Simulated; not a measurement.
**Cost against accuracy in the optics of BeTe**

How far do the settings move the optical read-outs of BeTe? The cell comes from an older database entry, whose edges can differ from later determinations, mostly by under a per cent.

Method: DFT, r2SCAN, plane-wave PAW, default files, scalar-relativistic, independent-particle optical response without local fields.

The database entry behind the starting cell differs from later determinations by our own check (an axis about 1.5 % short against later determinations), so it need not match the best structure at ambient conditions.

## 1. The starting structure

The structure is cubic, space group F-43m (No. 216). Conventional cell: a = 5.540 Å, b = 5.540 Å, c = 5.540 Å, α = 90.00°, β = 90.00°, γ = 90.00°. Te has 4 Be at 2.40 Å nearest. Nearest to Be lie 4 Te at 2.40 Å. Farther neighbours and most contacts between anions are not listed.

Coordinates:

```cif
data_structure
_symmetry_space_group_name_H-M 'F-43m'
_symmetry_Int_Tables_number 216
_cell_length_a 5.5400
_cell_length_b 5.5400
_cell_length_c 5.5400
_cell_angle_alpha 90.000
_cell_angle_beta 90.000
_cell_angle_gamma 90.000
_cell_volume 170.03
loop_
_atom_site_label
_atom_site_type_symbol
_atom_site_symmetry_multiplicity
_atom_site_Wyckoff_symbol
_atom_site_fract_x
_atom_site_fract_y
_atom_site_fract_z
_atom_site_occupancy
Te1 Te 4 c 0.25000 0.25000 0.25000 1
Be1 Be 4 a 0.00000 0.00000 0.00000 1
```

## 2. Spectrum

With the density converged, the vertical transitions are summed over the zone.

File input.yaml:

```yaml
crystal:
  lattice:
    - [0.0, 2.77, 2.77]
    - [2.77, 0.0, 2.77]
    - [2.77, 2.77, 0.0]
  atoms:
    - { symbol: Te, position: [0.75, 0.75, 0.75] }
    - { symbol: Be, position: [0.0, 0.0, 0.0] }
kpoints:
  mp_grid: { grid: [8, 8, 8] }
scf:
  occupations: { method: fixed }
hamiltonian:
  xc: r2scan
  pseudopotentials: { kind: paw }
output:
  optics:
    e_range: [0, 14]
    de: 0.05
    sigma: 0.1
    nscf_kmesh: { grid: [8, 8, 8] }
    bands: { spectra_wanted_up_to: 14 }
```

Command:

```console
> dft run input.yaml --threads 4 --pin off --max-ram 8192MiB --backend cpu --events-out ev --progress --plain --runs-dir out
```

Numbers of over 12 decimals in the logs are rounded to 6 here.

Log:

```text
[...]
Crystal: 2 atoms, lattice volume = 42.508 Å³
Basis set: ecut = 500 eV, 1067 PW (Γ), exchange–correlation on 120×120×120 points (64 copies of the dense FFT grid, shifted against one another)
Bands: 13, of which v1, the nominal top of the filled ones, is band 9 counted from 1 (8 counted from 0)
[...]
Space group: F-43m (ITA 216), of the structure as read, at distance tolerance 3.5e-5 Å
k-points: 29 of 512 (time reversal used)
[...]
preconditioner: auto → none  [insulator: Δε(μ)=2.160 eV  Ē_g=11.278 eV  n_scr=14 (ndim 8)  ℏωp=16.1 eV  f_vac=0.008  ε∞_Penn≈3.0]
[...]
SCF 1 converged in 8 iterations: F = -7089.054971 eV  dr2 = 9.60e-13
[...]
SCF converged after 8 iterations
Free energy (F): -7089.054971 eV
[...]
Fermi energy:    7.938795 eV
[...]
(head of the table of spectra)
# eps_inf(xx yy zz) = 7.241127 7.241127 7.241127
# eps_inf_bands = all
# eps_inf_summed_bands(xx yy zz) = 7.175688 7.175688 7.175688
# eps_inf_completed(xx yy zz) = 7.241127 7.241127 7.241127
# k_sum = mesh_cells
# eps2_relative_error = 0.0033
# eps_inf_relative_error = 0.0039
# f_sum_n_eff(xx yy zz) = 11.330488 11.330488 11.330488 of n_electrons = 18.000000
# f_sum_n_eff_momentum_only(xx yy zz) = 7.146656 7.146656 7.146656
# n_bands = 24
# n_bands_set_by = photon_energy
# valid_up_to_ev = 22.854844
# evaluated_top_ev = 64.100000
# all_electron_strengths = true
# band_completion = completed
# lanczos_steps = 6
# wanted_up_to_ev = 14.000000
# change_inside_cells = 0.0001 (estimated)
```

Wall time 7.8 s (4 threads of Intel Xeon at 2.70GHz, shared host); peak memory 0.68 GiB; 27 s of CPU time.

Read-outs, printed or worked out from the files:

| Property | Result |
| --- | --- |
| electronic dielectric constant ε∞, mean over x, y and z (by symmetry where fewer were run) | 7.241 |
| absorption onset, first axis (α over 10⁴ cm⁻¹, or the direct gap if that lies higher) | 3.973 eV |
| main peak of Im epsilon, first axis | 5.585 eV |
| least direct gap on the mesh | 3.973 eV |
| bands summed | 24 |
| spectra valid up to | 22.85 eV |
| program's estimate of the k-sum error in Im epsilon | 0.33 % |
| electrons in the f-sum | 11.33 |

The Im ε, any direction has structure finer than the step of the table below, so its rows give means over 0.5 eV, whole bins alone (the curve runs from 0 to 14 eV). Peaks (eV: height): 5.60: 37.8.

The Im ε, any direction by photon energy; means over each step:

| photon energy (eV) | Im ε, any direction |
| --- | --- |
| 3.5 | 0 |
| 4.0 | 1.32 |
| 4.5 | 6.32 |
| 5.0 | 13.4 |
| 5.5 | 28.3 |
| 6.0 | 17.7 |
| 6.5 | 12.7 |
| 7.0 | 8.89 |
| 7.5 | 6.13 |
| 8.0 | 4.62 |
| 8.5 | 3.50 |
| 9.0 | 2.64 |
| 9.5 | 2.48 |
| 10.0 | 2.02 |
| 10.5 | 1.67 |
| 11.0 | 1.49 |
| 11.5 | 1.25 |
| 12.0 | 1.06 |
| 12.5 | 0.904 |
| 13.0 | 0.798 |
| 13.5 | 0.685 |

## 3. Scissors of 0.4 eV

The gap is opened by hand; the transitions move up and the static response falls.

input.yaml: that of step 2 with these lines changed.

```diff
@@ -20,2 +20,3 @@
     sigma: 0.1
+    scissors: 0.4
     nscf_kmesh: { grid: [8, 8, 8] }
```

Log:

```text
[...]
Crystal: 2 atoms, lattice volume = 42.508 Å³
Basis set: ecut = 500 eV, 1067 PW (Γ), exchange–correlation on 120×120×120 points (64 copies of the dense FFT grid, shifted against one another)
Bands: 13, of which v1, the nominal top of the filled ones, is band 9 counted from 1 (8 counted from 0)
[...]
k-points: 29 of 512 (time reversal used)
[...]
SCF 1 converged in 8 iterations: F = -7089.054971 eV  dr2 = 9.60e-13
[...]
SCF converged after 8 iterations
Free energy (F): -7089.054971 eV
[...]
Fermi energy:    7.938795 eV
[...]
(head of the table of spectra)
# eps_inf(xx yy zz) = 6.857239 6.857239 6.857239
# eps_inf_bands = all
# eps_inf_summed_bands(xx yy zz) = 6.788482 6.788482 6.788482
# eps_inf_completed(xx yy zz) = 6.857239 6.857239 6.857239
# k_sum = mesh_cells
# eps2_relative_error = 0.0033
# eps_inf_relative_error = 0.0038
# f_sum_n_eff(xx yy zz) = 10.980170 10.980170 10.980170 of n_electrons = 18.000000
# f_sum_n_eff_momentum_only(xx yy zz) = 7.085970 7.085970 7.085970
# n_bands = 23
# n_bands_set_by = photon_energy
# valid_up_to_ev = 22.489969
# evaluated_top_ev = 62.900000
# all_electron_strengths = true
# band_completion = completed
# lanczos_steps = 7
# wanted_up_to_ev = 14.000000
# change_inside_cells = 0.0001 (estimated)
```

Wall time 8.4 s (4 threads); peak memory 0.68 GiB.

Read-outs, printed or worked out from the files:

| Property | Result |
| --- | --- |
| electronic dielectric constant ε∞, mean over x, y and z (by symmetry where fewer were run) | 6.857 |
| absorption onset, first axis (α over 10⁴ cm⁻¹, or the direct gap if that lies higher) | 4.373 eV |
| main peak of Im epsilon, first axis | 5.985 eV |
| least direct gap on the mesh | 4.373 eV |
| bands summed | 23 |
| spectra valid up to | 22.49 eV |
| electrons in the f-sum | 10.98 |

The Im ε has structure finer than the step of the table below, so its rows give means over 0.5 eV, whole bins alone (the curve runs from 0 to 14 eV). Peaks (eV: height): base run 5.60: 37.8; scissors of 0.4 eV 6.00: 37.8.

The runs together. Im ε against photon energy; means over each step:

```
photon energy (eV)  base run  scissors of 0.4 eV
               3.5         0                   0
               4.0      1.32             0.00264
               4.5      6.32                2.14
               5.0      13.4                7.47
               5.5      28.3                15.2
               6.0      17.7                29.0
               6.5      12.7                16.4
               7.0      8.89                11.7
               7.5      6.13                8.20
               8.0      4.62                5.75
               8.5      3.50                4.39
               9.0      2.64                3.30
               9.5      2.48                2.57
              10.0      2.02                2.40
              10.5      1.67                1.94
              11.0      1.49                1.63
              11.5      1.25                1.45
              12.0      1.06                1.21
              12.5     0.904                1.02
              13.0     0.798               0.886
              13.5     0.685               0.768
```

ε∞ goes from 7.24 to 6.86, the least direct gap goes from 3.97 to 4.37 eV, the onset goes from 3.97 to 4.37 eV and the main peak goes from 5.59 to 5.99 eV, at about the same cost.

## 4. Scissors of 0.8 eV

input.yaml: that of step 3 with these lines changed.

```diff
@@ -20,3 +20,3 @@
     sigma: 0.1
-    scissors: 0.4
+    scissors: 0.8
     nscf_kmesh: { grid: [8, 8, 8] }
```

Log:

```text
[...]
Crystal: 2 atoms, lattice volume = 42.508 Å³
Basis set: ecut = 500 eV, 1067 PW (Γ), exchange–correlation on 120×120×120 points (64 copies of the dense FFT grid, shifted against one another)
Bands: 13, of which v1, the nominal top of the filled ones, is band 9 counted from 1 (8 counted from 0)
[...]
k-points: 29 of 512 (time reversal used)
[...]
SCF 1 converged in 8 iterations: F = -7089.054971 eV  dr2 = 9.60e-13
[...]
SCF converged after 8 iterations
Free energy (F): -7089.054971 eV
[...]
Fermi energy:    7.938795 eV
[...]
(head of the table of spectra)
# eps_inf(xx yy zz) = 6.520179 6.520179 6.520179
# eps_inf_bands = all
# eps_inf_summed_bands(xx yy zz) = 6.451791 6.451791 6.451791
# eps_inf_completed(xx yy zz) = 6.520179 6.520179 6.520179
# k_sum = mesh_cells
# eps2_relative_error = 0.0033
# eps_inf_relative_error = 0.0039
# f_sum_n_eff(xx yy zz) = 10.980170 10.980170 10.980170 of n_electrons = 18.000000
# f_sum_n_eff_momentum_only(xx yy zz) = 7.085970 7.085970 7.085970
# n_bands = 23
# n_bands_set_by = photon_energy
# valid_up_to_ev = 22.889969
# evaluated_top_ev = 63.300000
# all_electron_strengths = true
# band_completion = completed
# lanczos_steps = 6
# wanted_up_to_ev = 14.000000
# change_inside_cells = 0.0001 (estimated)
```

Run time: 7.7 s. Hardware: 4 threads; peak memory 0.68 GiB.

This step gave:

- electronic dielectric constant ε∞, mean over x, y and z (by symmetry where fewer were run): 6.520
- absorption onset, first axis (α over 10⁴ cm⁻¹, or the direct gap if that lies higher): 4.773 eV
- main peak of Im epsilon, first axis: 6.385 eV
- least direct gap on the mesh: 4.773 eV
- spectra valid up to: 22.89 eV

The Im ε has structure finer than the step of the table below, so its rows give means over 0.5 eV, whole bins alone (the curve runs from 0 to 14 eV). Peaks (eV: height): base run 5.60: 37.8; scissors of 0.8 eV 6.40: 37.8.

The runs together. Im ε against photon energy; means over each step:

```csv
photon energy (eV),base run,scissors of 0.8 eV
3.5,0,0
4.0,1.32,0
4.5,6.32,0.0449
5.0,13.4,3.14
5.5,28.3,8.76
6.0,17.7,17.6
6.5,12.7,27.9
7.0,8.89,15.5
7.5,6.13,10.9
8.0,4.62,7.56
8.5,3.50,5.42
9.0,2.64,4.16
9.5,2.48,3.11
10.0,2.02,2.55
10.5,1.67,2.29
11.0,1.49,1.86
11.5,1.25,1.61
12.0,1.06,1.40
12.5,0.904,1.17
13.0,0.798,0.984
13.5,0.685,0.870
```

ε∞ goes from 7.24 to 6.52, the least direct gap goes from 3.97 to 4.77 eV, the onset goes from 3.97 to 4.77 eV and the main peak goes from 5.59 to 6.39 eV, at about the same cost.

## 5. Scissors of 1.2 eV

A scissors shift moves all empty bands up rigidly, as a cheap stand-in for the quasiparticle correction.

input.yaml: that of step 4 with these lines changed.

```diff
@@ -20,3 +20,3 @@
     sigma: 0.1
-    scissors: 0.8
+    scissors: 1.2
     nscf_kmesh: { grid: [8, 8, 8] }
```

Log:

```text
[...]
Crystal: 2 atoms, lattice volume = 42.508 Å³
Basis set: ecut = 500 eV, 1067 PW (Γ), exchange–correlation on 120×120×120 points (64 copies of the dense FFT grid, shifted against one another)
Bands: 13, of which v1, the nominal top of the filled ones, is band 9 counted from 1 (8 counted from 0)
[...]
k-points: 29 of 512 (time reversal used)
[...]
SCF 1 converged in 8 iterations: F = -7089.054971 eV  dr2 = 9.60e-13
[...]
SCF converged after 8 iterations
Free energy (F): -7089.054971 eV
[...]
Fermi energy:    7.938795 eV
[...]
(head of the table of spectra)
# eps_inf(xx yy zz) = 6.221495 6.221495 6.221495
# eps_inf_bands = all
# eps_inf_summed_bands(xx yy zz) = 6.153540 6.153540 6.153540
# eps_inf_completed(xx yy zz) = 6.221495 6.221495 6.221495
# k_sum = mesh_cells
# eps2_relative_error = 0.0033
# eps_inf_relative_error = 0.0039
# f_sum_n_eff(xx yy zz) = 10.980170 10.980170 10.980170 of n_electrons = 18.000000
# f_sum_n_eff_momentum_only(xx yy zz) = 7.085970 7.085970 7.085970
# n_bands = 23
# n_bands_set_by = photon_energy
# valid_up_to_ev = 23.289969
# evaluated_top_ev = 63.700000
# all_electron_strengths = true
# band_completion = completed
# lanczos_steps = 6
# wanted_up_to_ev = 14.000000
# change_inside_cells = 0.0001 (estimated)
```

It took 8.9 s on 4 threads; peak memory 0.68 GiB.

Numbers from this step:

```
electronic dielectric constant ε∞, mean over x, y and z (by symmetry where fewer were run) : 6.221
absorption onset, first axis (α over 10⁴ cm⁻¹, or the direct gap if that lies higher)      : 5.173 eV
main peak of Im epsilon, first axis                                                        : 6.785 eV
least direct gap on the mesh                                                               : 5.173 eV
spectra valid up to                                                                        : 23.29 eV
```

The Im ε has structure finer than the step of the table below, so its rows give means over 0.5 eV, whole bins alone (the curve runs from 0 to 14 eV). Peaks (eV: height): base run 5.60: 37.8; scissors of 1.2 eV 6.80: 37.8.

The runs together. Im ε against photon energy; means over each step:

```
photon energy (eV)  base run  scissors of 1.2 eV
               3.5         0                   0
               4.0      1.32                   0
               4.5      6.32                   0
               5.0      13.4               0.248
               5.5      28.3                4.20
               6.0      17.7                10.2
               6.5      12.7                21.4
               7.0      8.89                24.7
               7.5      6.13                14.6
               8.0      4.62                10.2
               8.5      3.50                7.02
               9.0      2.64                5.12
               9.5      2.48                3.94
              10.0      2.02                2.93
              10.5      1.67                2.55
              11.0      1.49                2.18
              11.5      1.25                1.78
              12.0      1.06                1.58
              12.5     0.904                1.34
              13.0     0.798                1.13
              13.5     0.685               0.952
```

ε∞ goes from 7.24 to 6.22, the least direct gap goes from 3.97 to 5.17 eV, the onset goes from 3.97 to 5.17 eV and the main peak goes from 5.59 to 6.79 eV, at about the same cost.

## 6. Scissors of 1.6 eV

input.yaml: that of step 5 with these lines changed.

```diff
@@ -20,3 +20,3 @@
     sigma: 0.1
-    scissors: 1.2
+    scissors: 1.6
     nscf_kmesh: { grid: [8, 8, 8] }
```

Log:

```text
[...]
Crystal: 2 atoms, lattice volume = 42.508 Å³
Basis set: ecut = 500 eV, 1067 PW (Γ), exchange–correlation on 120×120×120 points (64 copies of the dense FFT grid, shifted against one another)
Bands: 13, of which v1, the nominal top of the filled ones, is band 9 counted from 1 (8 counted from 0)
[...]
k-points: 29 of 512 (time reversal used)
[...]
SCF 1 converged in 8 iterations: F = -7089.054971 eV  dr2 = 9.60e-13
[...]
SCF converged after 8 iterations
Free energy (F): -7089.054971 eV
[...]
Fermi energy:    7.938795 eV
[...]
(head of the table of spectra)
# eps_inf(xx yy zz) = 5.954895 5.954895 5.954895
# eps_inf_bands = all
# eps_inf_summed_bands(xx yy zz) = 5.882872 5.882872 5.882872
# eps_inf_completed(xx yy zz) = 5.954895 5.954895 5.954895
# k_sum = mesh_cells
# eps2_relative_error = 0.0034
# eps_inf_relative_error = 0.0040
# f_sum_n_eff(xx yy zz) = 10.633725 10.633725 10.633725 of n_electrons = 18.000000
# f_sum_n_eff_momentum_only(xx yy zz) = 7.017508 7.017508 7.017508
# n_bands = 22
# n_bands_set_by = photon_energy
# valid_up_to_ev = 21.756174
# evaluated_top_ev = 63.900000
# all_electron_strengths = true
# band_completion = completed
# lanczos_steps = 6
# wanted_up_to_ev = 14.000000
# change_inside_cells = 0.0001 (estimated)
```

The job ended after 8.2 s (4 threads; peak memory 0.68 GiB).

Numbers from this step:

```
electronic dielectric constant ε∞, mean over x, y and z (by symmetry where fewer were run) : 5.955
absorption onset, first axis (α over 10⁴ cm⁻¹, or the direct gap if that lies higher)      : 5.573 eV
main peak of Im epsilon, first axis                                                        : 7.185 eV
least direct gap on the mesh                                                               : 5.573 eV
bands summed                                                                               : 22
spectra valid up to                                                                        : 21.76 eV
program's estimate of the k-sum error in Im epsilon                                        : 0.34 %
electrons in the f-sum                                                                     : 10.63
```

[end of part 1 of 2]

[Logs are printed without paths, hosts, clocks, repeated set-up lines and the standing remarks that a program may print on its own settings, such as how far it seeks lower states.]

[Hosts, paths, dates, database ids (printed as entryN), source tags and the programs' standing remarks are cut or masked in the printed files.]
